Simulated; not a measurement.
# Bands by layer and vacuum level of the (110) face of hcp Y (16-atom slab)

Wanted: the bands by layer, the work function or ionisation potential, and valence spectra of the (110) face of hcp Y (16-atom slab).

Main program and level: unnamed code; DFT, PBEsol, plane-wave PAW, default files, scalar-relativistic.

Most raw output is cut from this account.

## 1. The structure

Symmetry: P6_3/mmc, No. 194, hexagonal system. Conventional cell: a = 3.647 Å, b = 3.647 Å, c = 5.731 Å, α = 90.00°, β = 90.00°, γ = 120.00°. Nearest to Y lie 12 Y at 3.56 to 3.65 Å.

## 2. The crystal that the slab is cut from

The crystal itself, as given and without relaxation, is the reference for what the surface changes.

Input file input.yaml:

```yaml
crystal:
  lattice:
    - [3.6474, 0.0, 0.0]
    - [-1.8237, 3.1587410578, 0.0]
    - [0.0, 0.0, 5.7306]
  atoms:
    - { symbol: "Y", position: [0.6666666667, 0.3333333333, 0.75] }
    - { symbol: "Y", position: [0.3333333333, 0.6666666667, 0.25] }
kpoints:
  mp_grid: { grid: [6, 6, 4] }
scf:
  occupations: { method: fermi_dirac, width: 0.05 }
  n_extra_bands: 4
hamiltonian:
  xc: pbesol
  pseudopotentials: { kind: paw }
output:
  forces: true
  stress: true
```

Launch:

```sh
$ dft run input.yaml --threads 4 --pin off --max-ram 12288MiB --backend cpu --events-out ev --progress --plain --runs-dir out
```

Wall time 0.47 s (4 threads of Arm Neoverse V1, shared host); peak memory 0.31 GiB.

Numbers from this step:

```yaml
free_energy: -7590.1492 eV
energy_at_zero_smearing: -7590.1333 eV
smearing_term_ts: 0.03173 eV
fermi_energy: 9.204 eV
symmetry_operations: 24
pressure: -1.987 GPa
```

At -2.0 GPa the cell is away from the equilibrium volume of this level: left free, it would shrink.

## 3. Relaxing the atoms

System of this step: Y. The cell holds 16 atoms: 16 Y. Cell: a = 5.731 Å, b = 6.317 Å, c = 28.766 Å, α = 90.0°, β = 90.0°, γ = 90.0°. It derives from Y. How the cell was made: stoichiometric; both faces alike. Regions: L1, 2 atoms (2 Y); L2, 2 atoms (2 Y); L3, 2 atoms (2 Y); mid, 4 atoms (4 Y); rest, 6 atoms (6 Y). Vacuum lies along c.

Levels and vacuum steps follow bond lengths, so the atoms are relaxed first. 4 atoms are held to stand for the bulk.

Input file input.yaml:

```yaml
crystal:
  lattice:
    - [5.7306, 0.0, 0.0]
    - [0.0, 6.3174821156, 0.0]
    - [0.0, 0.0, 28.7659000001]
  atoms:
    - { symbol: "Y", position: [0.75, 0.333333333, 0.721892936] }
    - { symbol: "Y", position: [0.25, 0.666666667, 0.721892936] }
    - { symbol: "Y", position: [0.75, 0.833333333, 0.658494954] }
    - { symbol: "Y", position: [0.25, 0.166666667, 0.658494954] }
    - { symbol: "Y", position: [0.75, 0.333333333, 0.595096972] }
    - { symbol: "Y", position: [0.25, 0.666666667, 0.595096972] }
    - { symbol: "Y", position: [0.75, 0.833333333, 0.531698991] }
    - { symbol: "Y", position: [0.25, 0.166666667, 0.531698991] }
    - { symbol: "Y", position: [0.75, 0.333333333, 0.468301009] }
    - { symbol: "Y", position: [0.25, 0.666666667, 0.468301009] }
    - { symbol: "Y", position: [0.75, 0.833333333, 0.404903028] }
    - { symbol: "Y", position: [0.25, 0.166666667, 0.404903028] }
    - { symbol: "Y", position: [0.75, 0.333333333, 0.341505046] }
    - { symbol: "Y", position: [0.25, 0.666666667, 0.341505046] }
    - { symbol: "Y", position: [0.75, 0.833333333, 0.278107064] }
    - { symbol: "Y", position: [0.25, 0.166666667, 0.278107064] }
kpoints:
  mp_grid: { grid: [6, 6, 1] }
scf:
  occupations: { method: fermi_dirac, width: 0.05 }
  n_extra_bands: 13
hamiltonian:
  xc: pbesol
  pseudopotentials: { kind: paw }
output:
  forces: true
  write_potential: true
  volumetric_format: []
relax:
  f_tol: 0.03
  max_steps: 45
  constraints: [{ sites: [6, 7, 8, 9] }]
```

Run time: 93 s. Hardware: 4 threads; peak memory 3 GiB.

Relaxation path:

| step | energy less that of the first step (eV) | largest force component (eV/Å) |
| --- | --- | --- |
| 1 | 0.0000 | 0.4648 |
| 2 | -0.2623 | 0.0644 |
| 3 | -0.2766 | 0.0221 |

The run keeps the 8 symmetry operations that it works with, so distortions that break them were not tested.

The atoms that moved most (Å):

| atom | dx | dy | dz | length |
| --- | --- | --- | --- | --- |
| Y15 | 0.000 | -0.069 | 0.250 | 0.259 |
| Y16 | 0.000 | 0.069 | 0.250 | 0.259 |
| Y2 | 0.000 | 0.069 | -0.250 | 0.259 |
| Y1 | 0.000 | -0.069 | -0.250 | 0.259 |
| Y14 | 0.000 | 0.037 | 0.146 | 0.151 |
| Y4 | 0.000 | 0.037 | -0.146 | 0.151 |
| Y13 | 0.000 | -0.037 | 0.146 | 0.151 |
| Y3 | 0.000 | -0.037 | -0.146 | 0.151 |

The relaxed structure:

```
Y
1.0
     5.73060    0.00000    0.00000
     0.00000    6.31748    0.00000
     0.00000    0.00000   28.76590
Y
16
Direct
  0.75000 0.32243 0.71321
  0.25000 0.67757 0.71321
  0.75000 0.82753 0.65341
  0.25000 0.17247 0.65341
  0.75000 0.33074 0.59386
  0.25000 0.66926 0.59386
  0.75000 0.83333 0.53170
  0.25000 0.16667 0.53170
  0.75000 0.33333 0.46830
  0.25000 0.66667 0.46830
  0.75000 0.83074 0.40614
  0.25000 0.16926 0.40614
  0.75000 0.32753 0.34659
  0.25000 0.67247 0.34659
  0.75000 0.82243 0.28679
  0.25000 0.17757 0.28679
```

Numbers from this step:

| Property | Result |
| --- | --- |
| free energy | -60716.1027 eV |
| energy at zero smearing | -60715.9780 eV |
| smearing term TS | 0.2494 eV |
| Fermi energy | 3.202 eV |
| symmetry operations | 8 |
| work function, upper face | 3.067 eV |
| work function, lower face | 3.067 eV |

The relaxation ends 17 meV an atom lower, with a largest force component of 0.022 eV/Å on the free atoms.

## 4. Layer-resolved bands, DOS and potential

This is the main run. States are solved along the surface zone's path and weighed by where they lie along the normal, since photoemission sees the top layers.

Input file input.yaml:

```yaml
crystal:
  lattice:
    - [5.7306, 0.0, 0.0]
    - [0.0, 6.3174821156, 0.0]
    - [0.0, 0.0, 28.7659000001]
  atoms:
    - { symbol: "Y", position: [0.75, 0.3224265338, 0.7132104729] }
    - { symbol: "Y", position: [0.25, 0.6775734662, 0.7132104729] }
    - { symbol: "Y", position: [0.75, 0.8275256324, 0.6534115681] }
    - { symbol: "Y", position: [0.25, 0.1724743676, 0.6534115681] }
    - { symbol: "Y", position: [0.75, 0.330736755, 0.5938603172] }
    - { symbol: "Y", position: [0.25, 0.669263245, 0.5938603172] }
    - { symbol: "Y", position: [0.75, 0.833333333, 0.531698991] }
    - { symbol: "Y", position: [0.25, 0.166666667, 0.531698991] }
    - { symbol: "Y", position: [0.75, 0.333333333, 0.468301009] }
    - { symbol: "Y", position: [0.25, 0.666666667, 0.468301009] }
    - { symbol: "Y", position: [0.75, 0.830736755, 0.4061396828] }
    - { symbol: "Y", position: [0.25, 0.169263245, 0.4061396828] }
    - { symbol: "Y", position: [0.75, 0.3275256324, 0.3465884319] }
    - { symbol: "Y", position: [0.25, 0.6724743676, 0.3465884319] }
    - { symbol: "Y", position: [0.75, 0.8224265338, 0.2867895271] }
    - { symbol: "Y", position: [0.25, 0.1775734662, 0.2867895271] }
kpoints:
  mp_grid: { grid: [8, 6, 1] }
scf:
  occupations: { method: fermi_dirac, width: 0.05 }
  n_extra_bands: 29
hamiltonian:
  xc: pbesol
  pseudopotentials: { kind: paw }
output:
  forces: true
  write_potential: true
  volumetric_format: []
  efg: { contact_densities: true }
  dos:
    projected: true
    de: 0.05
    e_range: [-30, 12]
    method: { smearing: { sigma: 0.15, scheme: gaussian } }
  eigenstates:
    kpoints:
      - [0.5, 0.0, 0.0]
      - [0.45, 0.0, 0.0]
      - [0.4, 0.0, 0.0]
      - [0.35, 0.0, 0.0]
      - [0.3, 0.0, 0.0]
      - [0.25, 0.0, 0.0]
      # [... 28 more points ...]
      - [0.5, 0.125, 0.0]
      - [0.5, 0.0625, 0.0]
    e_range: [-8.0, 4.0]
    unfold:
      supercell_matrix: [[1, 0, 0], [0, 1, 0], [0, 0, 1]]
      layers:
        axis: 3
        edges: [0.147736, 0.376364, 0.410424, 0.589576, 0.623635, 0.852262]
```

Run time: 2.3 min. Hardware: 4 threads; peak memory 4.4 GiB; 9.1 min of CPU time.

This step gave:

```yaml
free_energy: -60716.0939 eV
energy_at_zero_smearing: -60715.9627 eV
smearing_term_ts: 0.2624 eV
fermi_energy: 3.203 eV
zero_of_energy: Fermi level
share_of_occupied_states_in_no_projected_shell: 0.0069 of the occupied states in the window
dos_at_the_fermi_level: 32.05 states/eV/cell
work_function_upper_face: 3.064 eV
work_function_lower_face: 3.064 eV
```

A(k,E), total over k along the path and E. Zero: Fermi level.

Ten even steps from '_' (0.0 eV⁻¹) to '@' (21.1 eV⁻¹), each cell a mean:
```
++++++++****############****##%%%%%%%%%%@@@@@@##++==::......::--======++++
****######%%%%%%%%%%%%%%%%%%##****++++++====++**##%%@@@@%%%%%%%%%%####****
######****++++====++++++====++++==============++++++****########%%%%######
@@@@%%##**====----::::::::----================++++**##%%%%%%@@@@@@@@@@@@@@
++++**************++++++++++++******######%%%%%%%%%%%%####**************++
======++**##%%@@@@%%%%%%%%##########******++==--::....____________....--==
--==------==----====++++++++++==++++++++++******==::....____..::--======--
--------::::::--::------------::..............::==++++++==++****++====----
::....::::::::..................::::....::::::::----++##****++==--::::::::
..........______................................::::::------::::::........
..........____________________..............::::::::..______....::::......
......____________________________..............____________________......
__________________________________________________________________________
__________________________________________________________________________
__________________________________________________________________________
__________________________________________________________________________
__________________________________________________________________________
__________________________________________________________________________
__________________________________________________________________________
__________________________________________________________________________
__________________________________________________________________________
__________________________________________________________________________
```
Columns: k along the path (Å⁻¹) from 0 to 2.09 (not evenly spaced); rows upwards: E (eV) from -7.7 to 1.82.

A(k,E), top over k along the path and E. Zero: Fermi level.

Ten even steps from '0' (0.0 eV⁻¹) to '9' (5.5 eV⁻¹), each cell a mean:
```
5666666777776555665666654321112455555
8888888999899876655544456776667888888
7776666556666677777777777789999887777
8888765433333444555555556667777778888
5555566666666666667788888888887777765
5556778887777777776654332110000111245
4443333334444444444445665311111245544
2222223322223222111111113566666643332
2112211110011111221112223345654322222
1221000000000011112222212222222221111
2101110000000001112222221100000111122
0011000111111100111111100000000000000
0000011000000011000000000000000000000
0000000001110000000000000000000000000
0000000000000000000000000000000000000
0000000000000000000000000000000000000
0000000000000000000000000000000000000
0000000000000000000000000000000000000
0000000000000000000000000000000000000
0000000000000000000000000000000000000
0000000000000000000000000000000000000
0000000000000000000000000000000000000
```
Columns: k along the path (Å⁻¹) from 0 to 2.09 (not evenly spaced); rows upwards: E (eV) from -7.7 to 1.82.

A(k,E), middle over k along the path and E. Zero: Fermi level.

Ten even steps from '_' (0.0 eV⁻¹) to '@' (9.4 eV⁻¹), each cell a mean:
```
----======++++++++++++++++**##%%@@@@@@@@@@@@@@##**--..............::------
----==++++++++**************++==========----==++**%%%%@@@@@@%%##++++==----
**++++====----::::::::::::::::::..................::--------==++**********
%%%%##++--::::::..........::::::::::::::::::------==++######%%%%%%%%@@%%%%
====++++++++==============--======++++++++++++********++======------======
::::----==**##%%%%########******++++====++++==--....________________..::::
::::::::--------------============++++++++++++==::..__________....::::::::
------::......::::::::::::::::::..............::====--::::::--======------
......::::::::::........::....................::::--++**++**++==--::......
__........__________________....__..................::--==--::......______
......________________________....__________....::::..______..::::........
::..______________________________..::::::::::..__________________..::::::
____....__________________________..______________________________________
________....________________....__________________________________________
________________..........________________________________________________
__________________________________________________________________________
__________________________________________________________________________
__________________________________________________________________________
__________________________________________________________________________
__________________________________________________________________________
__________________________________________________________________________
__________________________________________________________________________
```
Columns: k along the path (Å⁻¹) from 0 to 2.09 (not evenly spaced); rows upwards: E (eV) from -7.7 to 1.82.

Peaks of A(k,E) at the labelled points: for each region the eleven nearest the zero at most, each over 6 % of that point's highest, and the highest may be left out; weight and spread sum the levels within three half widths or 0.3 eV, so near peaks share levels. Peaks of the spectral function, the first 40 of 124 rows:

| point | weight on | E (eV) | A (1/eV) | weight near the peak | rms spread of levels (eV) |
| --- | --- | --- | --- | --- | --- |
| X | total | -1.06 | 10.48 | 4 | 0.099 |
| X | total | -0.86 | 10.63 | 4 | 0.099 |
| X | total | -0.5 | 12.45 | 4 | 0.059 |
| X | total | -0.42 | 12.66 | 4 | 0.059 |
| X | total | 0.08 | 22.12 | 10 | 0.126 |
| X | total | 0.24 | 23.01 | 12 | 0.15 |
| X | total | 0.44 | 21.06 | 12 | 0.162 |
| X | total | 0.7 | 16.5 | 12 | 0.185 |
| X | total | 0.84 | 17.49 | 10 | 0.167 |
| X | total | 1.02 | 14.73 | 8 | 0.154 |
| X | total | 1.24 | 14.27 | 8 | 0.146 |
| X | top | -1.36 | 2.431 | 0.734 | 0.071 |
| X | top | -1.06 | 3.17 | 1.18 | 0.099 |
| X | top | -0.86 | 2.961 | 1.18 | 0.099 |
| X | top | -0.52 | 4.144 | 1.356 | 0.059 |
| X | top | -0.42 | 4.068 | 1.356 | 0.059 |
| X | top | -0.08 | 3.964 | 1.407 | 0.08 |
| X | top | 0.08 | 4.605 | 2.269 | 0.136 |
| X | top | 0.24 | 5.143 | 2.57 | 0.146 |
| X | top | 0.42 | 5.133 | 2.772 | 0.155 |
| X | top | 0.92 | 5.192 | 2.107 | 0.118 |
| X | top | 1.02 | 4.427 | 2.309 | 0.147 |
| X | middle | -1.38 | 4.713 | 1.923 | 0.072 |
| X | middle | -1.06 | 2.218 | 0.908 | 0.096 |
| X | middle | -0.86 | 2.976 | 0.908 | 0.096 |
| X | middle | -0.42 | 3.723 | 1.083 | 0.058 |
| X | middle | 0.08 | 9.474 | 3.842 | 0.112 |
| X | middle | 0.24 | 8.936 | 5.017 | 0.155 |
| X | middle | 0.46 | 8.288 | 4.817 | 0.167 |
| X | middle | 0.7 | 6.948 | 4.319 | 0.164 |
| X | middle | 0.82 | 5.91 | 3.251 | 0.157 |
| X | middle | 1.04 | 3.885 | 2.233 | 0.168 |
| X | middle | 1.24 | 4.123 | 1.844 | 0.141 |
| Γ | total | -1.24 | 9.4 | 4 | 0.108 |
| Γ | total | -1.04 | 10.07 | 6 | 0.168 |
| Γ | total | -0.86 | 12.95 | 10 | 0.179 |
| Γ | total | -0.62 | 22.23 | 11 | 0.159 |
| Γ | total | -0.44 | 17.26 | 13 | 0.172 |
| Γ | total | -0.28 | 19.85 | 9 | 0.146 |
| Γ | total | -0.02 | 10.33 | 7 | 0.171 |

The DOS has structure finer than the step of the table below, so its rows give means over 1 eV, whole bins alone (the curve runs from -25.4 to 1.52 eV). Peaks (eV: height): total -23.3: 68.6, -22.4: 150, 1.3: 35.6; Y 4d -0.1: 28.7, 1.3: 30.3; Y 5s -3.1: 3.98, -2.6: 4.44, -2.0: 6.02, -0.2: 2.15; Y 5p* 0.1: 2.34, 1.3: 3.47; Y 4p -23.3: 67.9, -22.4: 149.

* holds the states left over by the projection beside any projected weight of its own. Table of DOS by E, zero at the Fermi level; means over each step; values in states/eV/cell:

| E (eV) | total | Y 4d | Y 5s | Y 5p* | Y 4p |
| --- | --- | --- | --- | --- | --- |
| -24 | 1.67 | 0.0108 | 0.00660 | 0 | 1.65 |
| -23 | 48.5 | 0.459 | 0.288 | 0 | 47.7 |
| -22 | 45.8 | 0.281 | 0.116 | 0 | 45.4 |
| -21 | 0 | 0 | 0 | 0 | 0 |
| -20 | 0 | 0 | 0 | 0 | 0 |
| -19 | 0 | 0 | 0 | 0 | 0 |
| -18 | 0 | 0 | 0 | 0 | 0 |
| -17 | 0 | 0 | 0 | 0 | 0 |
| -16 | 0 | 0 | 0 | 0 | 0 |
| -15 | 0 | 0 | 0 | 0 | 0 |
| -14 | 0 | 0 | 0 | 0 | 0 |
| -13 | 0 | 0 | 0 | 0 | 0 |
| -12 | 0 | 0 | 0 | 0 | 0 |
| -11 | 0 | 0 | 0 | 0 | 0 |
| -10 | 0 | 0 | 0 | 0 | 0 |
| -9 | 0 | 0 | 0 | 0 | 0 |
| -8 | 0 | 0 | 0 | 0 | 0 |
| -7 | 0 | 0 | 0 | 0 | 0 |
| -6 | 0 | 0 | 0 | 0 | 0 |
| -5 | 0.0473 | 9.3e-5 | 0.0469 | 3.1e-4 | 0 |
| -4 | 1.66 | 0.0344 | 1.59 | 0.0287 | 0 |
| -3 | 3.95 | 0.468 | 3.37 | 0.114 | 0 |
| -2 | 9.78 | 4.55 | 4.95 | 0.278 | 0 |
| -1 | 18.1 | 14.5 | 3.10 | 0.520 | 0 |
| 0 | 27.6 | 24.2 | 1.58 | 1.75 | 0 |
| 1 | 29.6 | 25.5 | 1.66 | 2.44 | 0 |

Simulated valence spectra by photon energy, shown to 13 eV, since a deeper line would dwarf them at some energies; the 100 % can be that line's tail at the edge; this run's widths, added to any smearing of the DOS itself: Gaussian 0.6 eV, Lorentzian 0.2 eV. Intensity against binding energy, zero at the Fermi level; values in % of the maximum within 13 eV:

| binding energy (eV) | 21.2 eV | 60 eV | 1486.7 eV | 9251.7 eV |
| --- | --- | --- | --- | --- |
| -1.0 | 2.79 | 2.99 | 3.06 | 2.46 |
| -0.5 | 12.1 | 12.4 | 12.3 | 7.46 |
| 0.0 | 67.9 | 68.6 | 67.4 | 36.3 |
| 0.5 | 98.4 | 98.4 | 99.0 | 58.8 |
| 1.0 | 78.0 | 82.4 | 84.0 | 77.3 |
| 1.5 | 51.3 | 61.3 | 63.4 | 96.6 |
| 2.0 | 26.0 | 38.9 | 40.7 | 96.9 |
| 2.5 | 9.92 | 21.9 | 22.8 | 78.1 |
| 3.0 | 4.25 | 14.4 | 15.0 | 63.0 |
| 3.5 | 1.97 | 9.38 | 9.99 | 46.3 |
| 4.0 | 1.000 | 5.74 | 6.35 | 30.3 |
| 4.5 | 0.568 | 2.57 | 2.98 | 13.1 |
| 5.0 | 0.381 | 0.973 | 1.18 | 3.62 |
| 5.5 | 0.290 | 0.625 | 0.809 | 1.85 |
| 6.0 | 0.231 | 0.512 | 0.698 | 1.44 |
| 6.5 | 0.190 | 0.449 | 0.643 | 1.25 |
| 7.0 | 0.158 | 0.411 | 0.615 | 1.15 |
| 7.5 | 0.135 | 0.387 | 0.603 | 1.11 |
| 8.0 | 0.116 | 0.374 | 0.604 | 1.09 |
| 8.5 | 0.101 | 0.368 | 0.614 | 1.10 |
| 9.0 | 0.0886 | 0.368 | 0.632 | 1.13 |
| 9.5 | 0.0784 | 0.374 | 0.658 | 1.17 |
| 10.0 | 0.0699 | 0.385 | 0.691 | 1.22 |
| 10.5 | 0.0628 | 0.400 | 0.732 | 1.29 |
| 11.0 | 0.0567 | 0.420 | 0.781 | 1.38 |
| 11.5 | - | 0.445 | 0.839 | 1.48 |
| 12.0 | - | 0.475 | 0.908 | 1.60 |
| 12.5 | - | 0.512 | 0.989 | 1.74 |

(Continued in part 2 of 2.)

[Logs are printed without paths, hosts, clocks, repeated set-up lines and the standing remarks that a program may print on its own settings, such as how far it seeks lower states.]

[Hosts, paths, dates, database ids (printed as entryN), source tags and the programs' standing remarks are cut or masked in the printed files.]

[Maps of the electrostatic potential energy from the program leave out the sawtooth potential of an applied field or a dipole correction, so their vacuum need not be flat; work functions include it.]
